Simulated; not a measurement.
# Simulated XPS, UPS and emission spectra of CaF2, part 2 of 4

What would valence photoemission of CaF2 look like, and what sets its shape?

DFT, LDA, plane-wave PAW, default files, scalar-relativistic (the session's first sound run).

So far, pressure (GPa): step 2 (the base run) -6.45.

**3. With RPBE**

This step: DFT, RPBE, plane-wave PAW, default files, scalar-relativistic.

The run is repeated with RPBE on the same cell, to see how much the levels hang on the functional.

input.yaml reads:

```yaml
crystal:
  lattice:
    - [0.0, 2.731, 2.731]
    - [2.731, 0.0, 2.731]
    - [2.731, 2.731, 0.0]
  atoms:
    - { symbol: Ca, position: [0.0, 0.0, 0.0] }
    - { symbol: F, position: [0.75, 0.75, 0.75] }
    - { symbol: F, position: [0.25, 0.25, 0.25] }
kpoints:
  mp_grid: { grid: [8, 8, 8] }
  band_path:
    path:
      - [[0.0, 0.0, 0.0], [0.5, 0.0, 0.5], [0.625, 0.25, 0.625]]
      - [[0.375, 0.375, 0.75], [0.0, 0.0, 0.0], [0.5, 0.5, 0.5], [0.5, 0.25, 0.75], [0.5, 0.0, 0.5]]
    npoints: 15
scf:
  occupations: { method: fermi_dirac, width: 0.02 }
  n_extra_bands: 10
hamiltonian:
  xc: rpbe
  pseudopotentials: { kind: paw }
output:
  forces: true
  stress: true
  dos:
    projected: true
    de: 0.05
    e_range: [-30, 12]
    nscf_kmesh: { grid: [14, 14, 14] }
  fatbands: true
```

The run is started by

```bash
> dft run input.yaml --threads 2 --pin off --max-ram 4096MiB --backend cpu --events-out ev --progress --plain --runs-dir out
```

Numbers of over 12 decimals in the logs are rounded to 6 here.

The program printed:

```text
[...]
Crystal: 3 atoms, lattice volume = 40.738 Å³
Basis set: ecut = 420 eV, 821 PW (Γ), exchange–correlation on 54×54×54 points (8 copies of the dense FFT grid, shifted against one another)
Bands: 22, of which v1, the nominal top of the filled ones, is band 12 counted from 1 (11 counted from 0)
Symmetry: 48 space group operations
[...]
k-points: 29 of 512
[...]
SCF iter   1: F=—  HF=-3448.113696 eV  |F-HF|=—  |Δ(HF+E_count)|=         —  Δρ=6.54e-3  dr2=1.52e-2  ethr=1.77e-3  ⟨swp⟩=7.7  Hψ=3905  notcnv=0  defer=11
[...]
SCF iter   6: F=-3448.110984 eV  HF=-3448.110984 eV  |F-HF|=1.20e-8  |Δ(HF+E_count)|=   4.63e-8  Δρ=1.17e-5  dr2=4.21e-8  ethr=4.17e-10  ⟨swp⟩=8.8  Hψ=3145  notcnv=0
SCF 1 converged in 6 iterations: F = -3448.110984 eV  dr2 = 4.21e-8
[...]
NSCF: frozen V_eff on 92 k-points
[...]
SCF converged after 6 iterations
Free energy (F): -3448.110984 eV
[...]
Internal energy: -3448.110984 eV  (E = F + TS)
E sigma→0 (E₀):  -3448.110984 eV
Fermi energy:    7.363515 eV
[...]
--- Stress (GPa, compression-positive) ---
        6.394692      -0.000000       0.000000
       -0.000000       6.394692      -0.000000
        0.000000      -0.000000       6.394692
  P = ⅓ Tr σ = 6.3947 GPa (63.947 kbar)
--- Band table (eV; the first three rows and the last of 29) ---
  k-point 0: bands = [... 8 lower, 1.4532, 3.2766, 3.2766, 3.2766, 11.1671, 12.7696, 12.7696, 14.7565, ... 6 higher]
  k-point 1: bands = [... 8 lower, 1.5788, 3.1032, 3.2063, 3.2063, 11.5606, 12.8028, 12.8028, 14.6112, ... 6 higher]
  k-point 2: bands = [... 8 lower, 1.8762, 2.7373, 3.0274, 3.0274, 12.4400, 12.8812, 12.8812, 14.4024, ... 6 higher]
  k-point 28: bands = [... 8 lower, 2.5019, 2.5019, 3.2538, 3.4384, 12.1498, 13.3323, 13.5073, 13.5073, ... 6 higher]
```

Wall time 7.5 s (2 threads of Intel Xeon Platinum 8259CL at 2.50GHz (Skylake/Cascade Lake), shared host); peak memory 0.36 GiB; 11 s of CPU time.

Numbers from this step:

| Item | Value |
| --- | --- |
| free energy | -3448.1110 eV |
| Fermi energy | 7.364 eV |
| pressure | 6.395 GPa |
| gap on the k-mesh | 7.640 eV |
| share of occupied states in no projected shell | 0.0087 of the occupied states in the window |
| gap on the path | 7.640 eV |
| least direct gap on the path | 7.891 eV |

The electronic bands at the labelled points (eV, zero at the valence-band maximum; v1 is the highest filled band, c1 the lowest empty one):

```csv
point,v4,v3,v2,v1
Γ,-2.07,-0.25,-0.25,-0.25
0.47 of the way,-1.45,-1.23,-0.25,-0.25
X,-1.62,-0.36,-0.36,0.00
0.47 of the way,-1.59,-0.42,-0.37,-0.02
U,-1.48,-0.63,-0.43,-0.10
jump to K,-1.48,-0.63,-0.43,-0.10
0.53 of the way,-1.40,-1.07,-0.73,-0.22
Γ,-2.07,-0.25,-0.25,-0.25
0.47 of the way,-1.70,-0.74,-0.47,-0.47
L,-1.26,-1.21,-0.82,-0.82
0.53 of the way,-1.23,-0.96,-0.44,-0.40
W,-1.03,-1.03,-0.27,-0.09
0.47 of the way,-1.43,-0.59,-0.32,-0.04
X,-1.62,-0.36,-0.36,0.00
```

Of the projections kept (F p, not projected), the largest for each band there; the rest of the weight can lie on other orbitals:

| point | v4 | v3 | v2 | v1 |
| --- | --- | --- | --- | --- |
| Γ | F p 0.96 | F p 0.99 | F p 0.99 | F p 0.99 |
| X | F p 0.97 | F p 0.98 | F p 0.98 | F p 1.00 |
| U | F p 0.97 | F p 0.98 | F p 0.98 | F p 0.99 |
| K | F p 0.97 | F p 0.98 | F p 0.98 | F p 0.99 |
| Γ | F p 0.96 | F p 0.99 | F p 0.99 | F p 0.99 |
| L | F p 0.93 | F p 0.98 | F p 0.98 | F p 0.98 |

The electronic bands as a text plot (rows in eV):

```
   -0.1 |          *******                                *******
   -0.2 |                 *******                       **
   -0.3 |**********              *********              ******
   -0.4 | *       ********         ***   ***          **      ***
   -0.5 |  *            * *       * *     * *        **       *
   -0.6 |        *       * **    * *       * **     **       *
   -0.7 |   *             *       *         *  *   *        *
   -0.8 |       *          * *  *               *****
   -0.9 |    *                ** *           *      ****   *
   -1.0 |      *            * **              *    *    ***
   -1.2 |                    *                 ****    **  *
   -1.3 |     *             * * *               ***  **     *
   -1.4 |                 **   *               *   **
   -1.5 |     *          *    * *            ** ****         **
   -1.6 |    *      *****    *   *             *   **          **
   -1.7 |      *  **    *****    **         ***     **        **
   -1.8 |   *   **                **      ***        *       *
   -1.9 |  *  ***                  **     **          *     *
   -2.0 |*****               *************             *****
   -2.1 |        *          *                           **
   -2.3 |         *       **                              **
   -2.4 |                *                                  *
   -2.5 |               *                                    *
   -2.6 |          *****                                      ***
         Γ           X  U|K            Γ         L        W     X
```

Simulated valence spectra by photon energy, shown to 13 eV, since a deeper line would dwarf them at some energies; the 100 % can be that line's tail at the edge; this run's widths, added to any smearing of the DOS itself: Gaussian 0.45 eV, Lorentzian 0.1 eV plus 0.03 an eV of depth. The intensity by binding energy, zero at the valence-band maximum; values in % of the maximum within 13 eV:

```csv
binding energy (eV),21.2 eV,40.8 eV,150 eV,1486.7 eV,5414.7 eV
-1.0,1.19,1.20,1.24,1.92,2.86
-0.5,3.06,3.07,3.11,3.82,4.45
0.0,37.1,37.1,37.1,37.2,30.2
0.5,97.7,97.7,97.7,97.9,81.1
1.0,66.3,66.3,66.4,69.6,68.4
1.5,83.2,83.2,83.4,88.2,91.6
2.0,73.0,73.0,73.1,77.3,81.7
2.5,16.8,16.8,16.9,19.7,27.8
3.0,2.78,2.79,2.87,4.16,6.55
3.5,1.13,1.14,1.22,2.42,4.33
4.0,0.668,0.687,0.766,2.02,3.98
4.5,0.451,0.471,0.555,1.89,3.96
5.0,0.327,0.349,0.439,1.87,4.08
5.5,0.249,0.273,0.370,1.92,4.29
6.0,0.196,0.222,0.328,2.00,4.56
6.5,0.159,0.187,0.303,2.12,4.90
7.0,0.131,0.163,0.289,2.28,5.29
7.5,0.110,0.145,0.284,2.46,5.75
8.0,0.0941,0.132,0.286,2.69,6.29
8.5,0.0812,0.124,0.294,2.96,6.93
9.0,0.0709,0.119,0.309,3.29,7.68
9.5,0.0624,0.116,0.330,3.67,8.56
10.0,0.0553,0.117,0.359,4.15,9.63
10.5,0.0494,0.120,0.397,4.73,10.9
11.0,0.0444,0.126,0.447,5.45,12.5
11.5,-,0.136,0.512,6.36,14.5
12.0,-,0.151,0.599,7.54,17.0
12.5,-,0.173,0.715,9.10,20.3
```

Maxima picked by a test of local sharpness, so broad peaks and shoulders can be missing; peaks within 0.45 eV of a curve's cut are left out. Valence peaks, by row:

```
photon energy (eV)  binding energy (eV)  height (% of the maximum within 13 eV)  main shell  its share (%)
              21.2                1.753                                   93.11        F 2p          99.81
              21.2               0.4034                                     100        F 2p          99.95
              40.8                19.95                                   8.669        F 2s          86.82
              40.8                   17                                   16.21       Ca 3p          89.92
              40.8                1.753                                   93.06        F 2p          99.88
              40.8               0.4034                                     100        F 2p          99.96
               150                19.95                                   51.19        F 2s          90.82
               150                   17                                   74.39       Ca 3p          91.73
               150                1.753                                   93.24        F 2p          99.52
               150               0.4034                                     100        F 2p          99.79
              1487                19.95                                   783.5        F 2s          92.41
              1487                   17                                   936.6       Ca 3p          90.95
              1487                1.703                                   97.93        F 2p          91.81
              1487               0.4534                                     100        F 2p          96.73
              5415                19.95                                    2602        F 2s          95.63
              5415                16.95                                    1677       Ca 3p           81.8
              5415                1.703                                     100        F 2p          66.22
              5415               0.4534                                   82.03        F 2p          86.84
```

Spectra as before, but with a recipe of its own (widths, and in some runs the light), which changes peak heights and what is resolved: Gaussian 0.45 eV, Lorentzian 0.1 eV plus 0.03 times the binding energy, linear light, analyser at 0°, Fermi edge at 300 K; some photon energies differ too.

The two runs compared:

| quantity | this run | base run | difference |
| --- | --- | --- | --- |
| gap on the path (eV) | 7.6396 | 6.9251 | 0.715 |
| least direct gap on the path (eV) | 7.8905 | 7.1842 | 0.706 |
| gap on the k-mesh (eV) | 7.6396 | 6.9251 | 0.714 |

The two runs differ clearly in the gap on the path: 7.64 eV against 6.93 eV.

At this level the gap is 7.64 eV on the path.

**4. A hybrid functional**

This step: DFT, PBE0, plane-wave PAW, default files, scalar-relativistic.

Exact exchange corrects much of the semilocal gap error, at a far higher cost.

input.yaml, the sections that differ from step 3:

```yaml
kpoints:
  mp_grid: { grid: [8, 8, 8] }
hamiltonian:
  xc: pbe0
  pseudopotentials: { kind: paw }
output:
  forces: true
  dos:
    projected: true
    de: 0.05
    e_range: [-30, 12]
    method: { smearing: { sigma: 0.15, scheme: gaussian } }
# crystal, scf: as in step 3
```

The program printed:

```text
[...]
Crystal: 3 atoms, lattice volume = 40.738 Å³
Basis set: ecut = 420 eV, 821 PW (Γ), exchange–correlation on 54×54×54 points (8 copies of the dense FFT grid, shifted against one another)
Bands: 22, of which v1, the nominal top of the filled ones, is band 12 counted from 1 (11 counted from 0)
Symmetry: 48 space group operations
[...]
k-points: 29 of 512
[...]
SCF iter   1: F=—  HF=-3439.803645 eV  |F-HF|=—  |Δ(HF+E_count)|=         —  Δρ=5.81e-4  dr2=4.54e-5  ethr=1.77e-3  ⟨swp⟩=2.0  Hψ=4518  notcnv=0
[...]
SCF iter   2: F=-3439.803964 eV  HF=-3439.803879 eV  |F-HF|=8.57e-5  |Δ(HF+E_count)|=   2.34e-4  Δρ=2.47e-4  dr2=4.31e-6  ethr=1.80e-8  ⟨swp⟩=2.2  Hψ=2646  notcnv=0  defer=7
SCF 1 stopped early in 2 iterations: F = -3439.803964 eV  dr2 = 4.31e-6
[...]
Frozen-core exchange: fock
SCF iter   1: F=—  HF=-3440.846802 eV  |F-HF|=—  |Δ(HF+E_count)|=         —  Δρ=9.49e-3  dr2=4.60e-2  ethr=1.79e-7  ⟨swp⟩=7.9  Hψ=3331  notcnv=0
[...]
SCF iter   6: F=-3440.838809 eV  HF=-3440.838817 eV  |F-HF|=7.52e-6  |Δ(HF+E_count)|=   3.33e-5  Δρ=3.28e-5  dr2=3.42e-7  ethr=1.79e-7  ⟨swp⟩=3.0  Hψ=1219  notcnv=0
SCF 2 stopped early in 6 iterations: F = -3440.838809 eV  dr2 = 3.42e-7
[...]
hybrid outer 1: dexx = +9.874e-3 eV, tail = 1.45e-5 eV
Frozen-core exchange: fock
SCF iter   1: F=—  HF=-3440.839059 eV  |F-HF|=—  |Δ(HF+E_count)|=         —  Δρ=5.97e-5  dr2=1.05e-6  ethr=3.01e-7  ⟨swp⟩=4.2  Hψ=1658  notcnv=0
[...]
SCF iter   2: F=-3440.839058 eV  HF=-3440.839058 eV  |F-HF|=3.76e-9  |Δ(HF+E_count)|=   1.87e-7  Δρ=1.82e-5  dr2=5.39e-8  ethr=3.63e-9  ⟨swp⟩=3.6  Hψ=1159  notcnv=0
SCF 3 converged in 2 iterations: F = -3440.839058 eV  dr2 = 5.39e-8
  Residual-converged pass: ⟨swp⟩=3.0  Hψ=1289  notcnv=0  max |occ|·‖R‖ = 6.3e-6 eV (tolerance 6.7e-6 eV)  dr2=5.39e-8  dr2_onsite=5.33e-9  max |Δocc| = 0.0e0
hybrid outer 2: dexx = +2.507e-7 eV, tail = 1.25e-7 eV, Δε = 1.34e-3 eV (about 1.38e-4 eV left of the loop's levels)
hybrid SCF converged: 2 outer / 8 inner (+2 warm-up), last move |dexx| = 2.51e-7 eV, tail = 1.25e-7 eV
Stability not checked: this state was not tested for a lower state beside it, because the functional holds exact exchange (a hybrid, or Hartree-Fock), whose exchange loop this test does not read (fock_operator; see scf.lower_state_search)
Free energy (F): -3440.839059 eV
Frozen-core exchange: fock
[...]
Internal energy: -3440.839059 eV  (E = F + TS)
E sigma→0 (E₀):  -3440.839059 eV
Fermi energy:    6.383352 eV
[...]
--- Band table (eV; the first three rows and the last of 29) ---
  k-point 0: bands = [... 8 lower, -0.9034, 1.0338, 1.0338, 1.0338, 11.4344, 13.9074, 13.9074, 16.1839, ... 6 higher]
  k-point 1: bands = [... 8 lower, -0.7709, 0.8529, 0.9596, 0.9596, 11.8408, 13.9393, 13.9393, 16.0176, ... 6 higher]
  k-point 2: bands = [... 8 lower, -0.4577, 0.4630, 0.7685, 0.7685, 12.7904, 14.0184, 14.0184, 15.7293, ... 6 higher]
  k-point 28: bands = [... 8 lower, 0.2033, 0.2033, 1.0228, 1.2053, 12.9032, 14.5647, 14.7195, 14.7195, ... 6 higher]
```

Elapsed: 21 s, on 2 threads; peak memory 2 GiB; 41 s of CPU time.

This step gave:

- free energy: -3440.8391 eV
- Fermi energy: 6.383 eV
- gap on the k-mesh: 10.13 eV
- share of occupied states in no projected shell: 0.0074 of the occupied states in the window

The DOS has structure finer than the step of the table below, so its rows give means over 2 eV, whole bins alone (the curve runs from -23.6 to 17.1 eV). Peaks (eV: height): total -17.5: 12.2, -1.9: 7.22, -0.3: 7.96, 14.6: 7.02; F 2p -1.9: 6.94, -0.3: 7.84; Ca 4p/3d* 11.8: 2.13, 13.3: 5.27, 13.8: 3.26, 14.6: 6.82; Ca 4s -21.6: 0.417, 11.5: 0.393, 11.9: 0.576, 13.4: 0.607; F 2s -21.5: 5.23.

* holds the states left over by the projection beside any projected weight of its own. DOS against E, zero at the valence-band maximum; means over each step; values in states/eV/cell:

```csv
E (eV),total,F 2p,Ca 4p/3d*,Ca 4s,F 2s,Ca 3p
-22,1.76,0.00363,0,0.0710,1.58,0.104
-20,0.241,3.8e-4,0,5.3e-4,0.237,0.00269
-18,2.88,0.0336,0,2.3e-4,0.0996,2.75
-16,0.117,5.1e-4,0,1.3e-5,0.0116,0.105
-14,0,0,0,0,0,0
-12,0,0,0,0,0,0
-10,0,0,0,0,0,0
-8,0,0,0,0,0,0
-6,0,0,0,0,0,0
-4,8.1e-4,7.3e-4,7.7e-6,6.6e-5,0,0
-2,3.42,3.28,0.0807,0.0541,0.00544,0
0,2.58,2.53,0.0370,0.00482,0.00162,0
2,0,0,0,0,0,0
4,0,0,0,0,0,0
6,0,0,0,0,0,0
8,0,0,0,0,0,0
10,0.0340,8.1e-4,0.00139,0.0257,0.00612,0
12,1.66,0.0293,1.37,0.236,0.0294,0
14,3.70,0.0514,3.47,0.159,0.0135,0
16,0.548,0.0107,0.426,0.108,0.00364,0
```

Simulated valence spectra by photon energy, shown to 13 eV, since a deeper line would dwarf them at some energies; the 100 % can be that line's tail at the edge; this run's widths, added to any smearing of the DOS itself: Gaussian 0.35 eV, Lorentzian 0.2 eV plus 0.05 an eV of depth. Intensity against binding energy, zero at the valence-band maximum; values in % of the maximum within 13 eV:

```csv
binding energy (eV),21.2 eV,60 eV,600 eV,1486.7 eV,8047.8 eV
-1.0,2.52,2.54,3.04,3.84,5.92
-0.5,6.10,6.11,6.62,7.42,8.65
0.0,42.0,42.0,42.2,42.5,32.2
0.5,98.5,98.5,98.5,98.7,75.1
1.0,72.6,72.6,73.4,75.4,70.4
1.5,79.4,79.4,80.7,84.0,89.7
2.0,85.5,85.5,86.7,89.8,94.6
2.5,32.3,32.3,33.4,36.3,51.8
3.0,8.11,8.13,9.05,10.8,18.4
3.5,2.93,2.96,3.83,5.27,9.98
4.0,1.64,1.67,2.59,4.06,8.61
4.5,1.08,1.11,2.09,3.63,8.36
5.0,0.771,0.803,1.86,3.50,8.49
5.5,0.581,0.615,1.75,3.51,8.82
6.0,0.455,0.492,1.72,3.61,9.29
6.5,0.366,0.406,1.73,3.78,9.88
7.0,0.301,0.345,1.79,4.01,10.6
7.5,0.253,0.300,1.88,4.30,11.4
8.0,0.215,0.266,2.00,4.65,12.4
8.5,0.185,0.241,2.16,5.07,13.5
9.0,0.161,0.223,2.35,5.57,14.8
9.5,0.142,0.209,2.59,6.17,16.3
10.0,0.125,0.201,2.88,6.89,18.0
10.5,0.112,0.196,3.23,7.76,20.2
11.0,0.100,0.195,3.67,8.83,22.7
11.5,-,0.198,4.22,10.2,25.8
12.0,-,0.205,4.92,11.8,29.7
12.5,-,0.217,5.84,14.0,34.6
```

Spectra as before, but with a recipe of its own (widths, and in some runs the light), which changes peak heights and what is resolved: Gaussian 0.35 eV, Lorentzian 0.2 eV plus 0.05 times the binding energy, linear light, analyser at 10°, Fermi edge at 20 K; some photon energies differ too.

Side by side:

```
              quantity  this run  base run  difference
gap on the k-mesh (eV)    10.134    6.9251        3.21
```

One result that differs is the gap on the k-mesh, 10.1 eV against 6.93 eV.

(Part 2 of 4 ends here.)

[Logs are printed without paths, hosts, clocks, repeated set-up lines and the standing remarks that a program may print on its own settings, such as how far it seeks lower states.]

[Hosts, paths, dates, database ids (printed as entryN), source tags and the programs' standing remarks are cut or masked in the printed files.]

[Maps of the electrostatic potential energy from the program leave out the sawtooth potential of an applied field or a dipole correction, so their vacuum need not be flat; work functions include it.]

[Peak lists hold at most the 14 tallest peaks of each spectrum; further lines can be left out.]
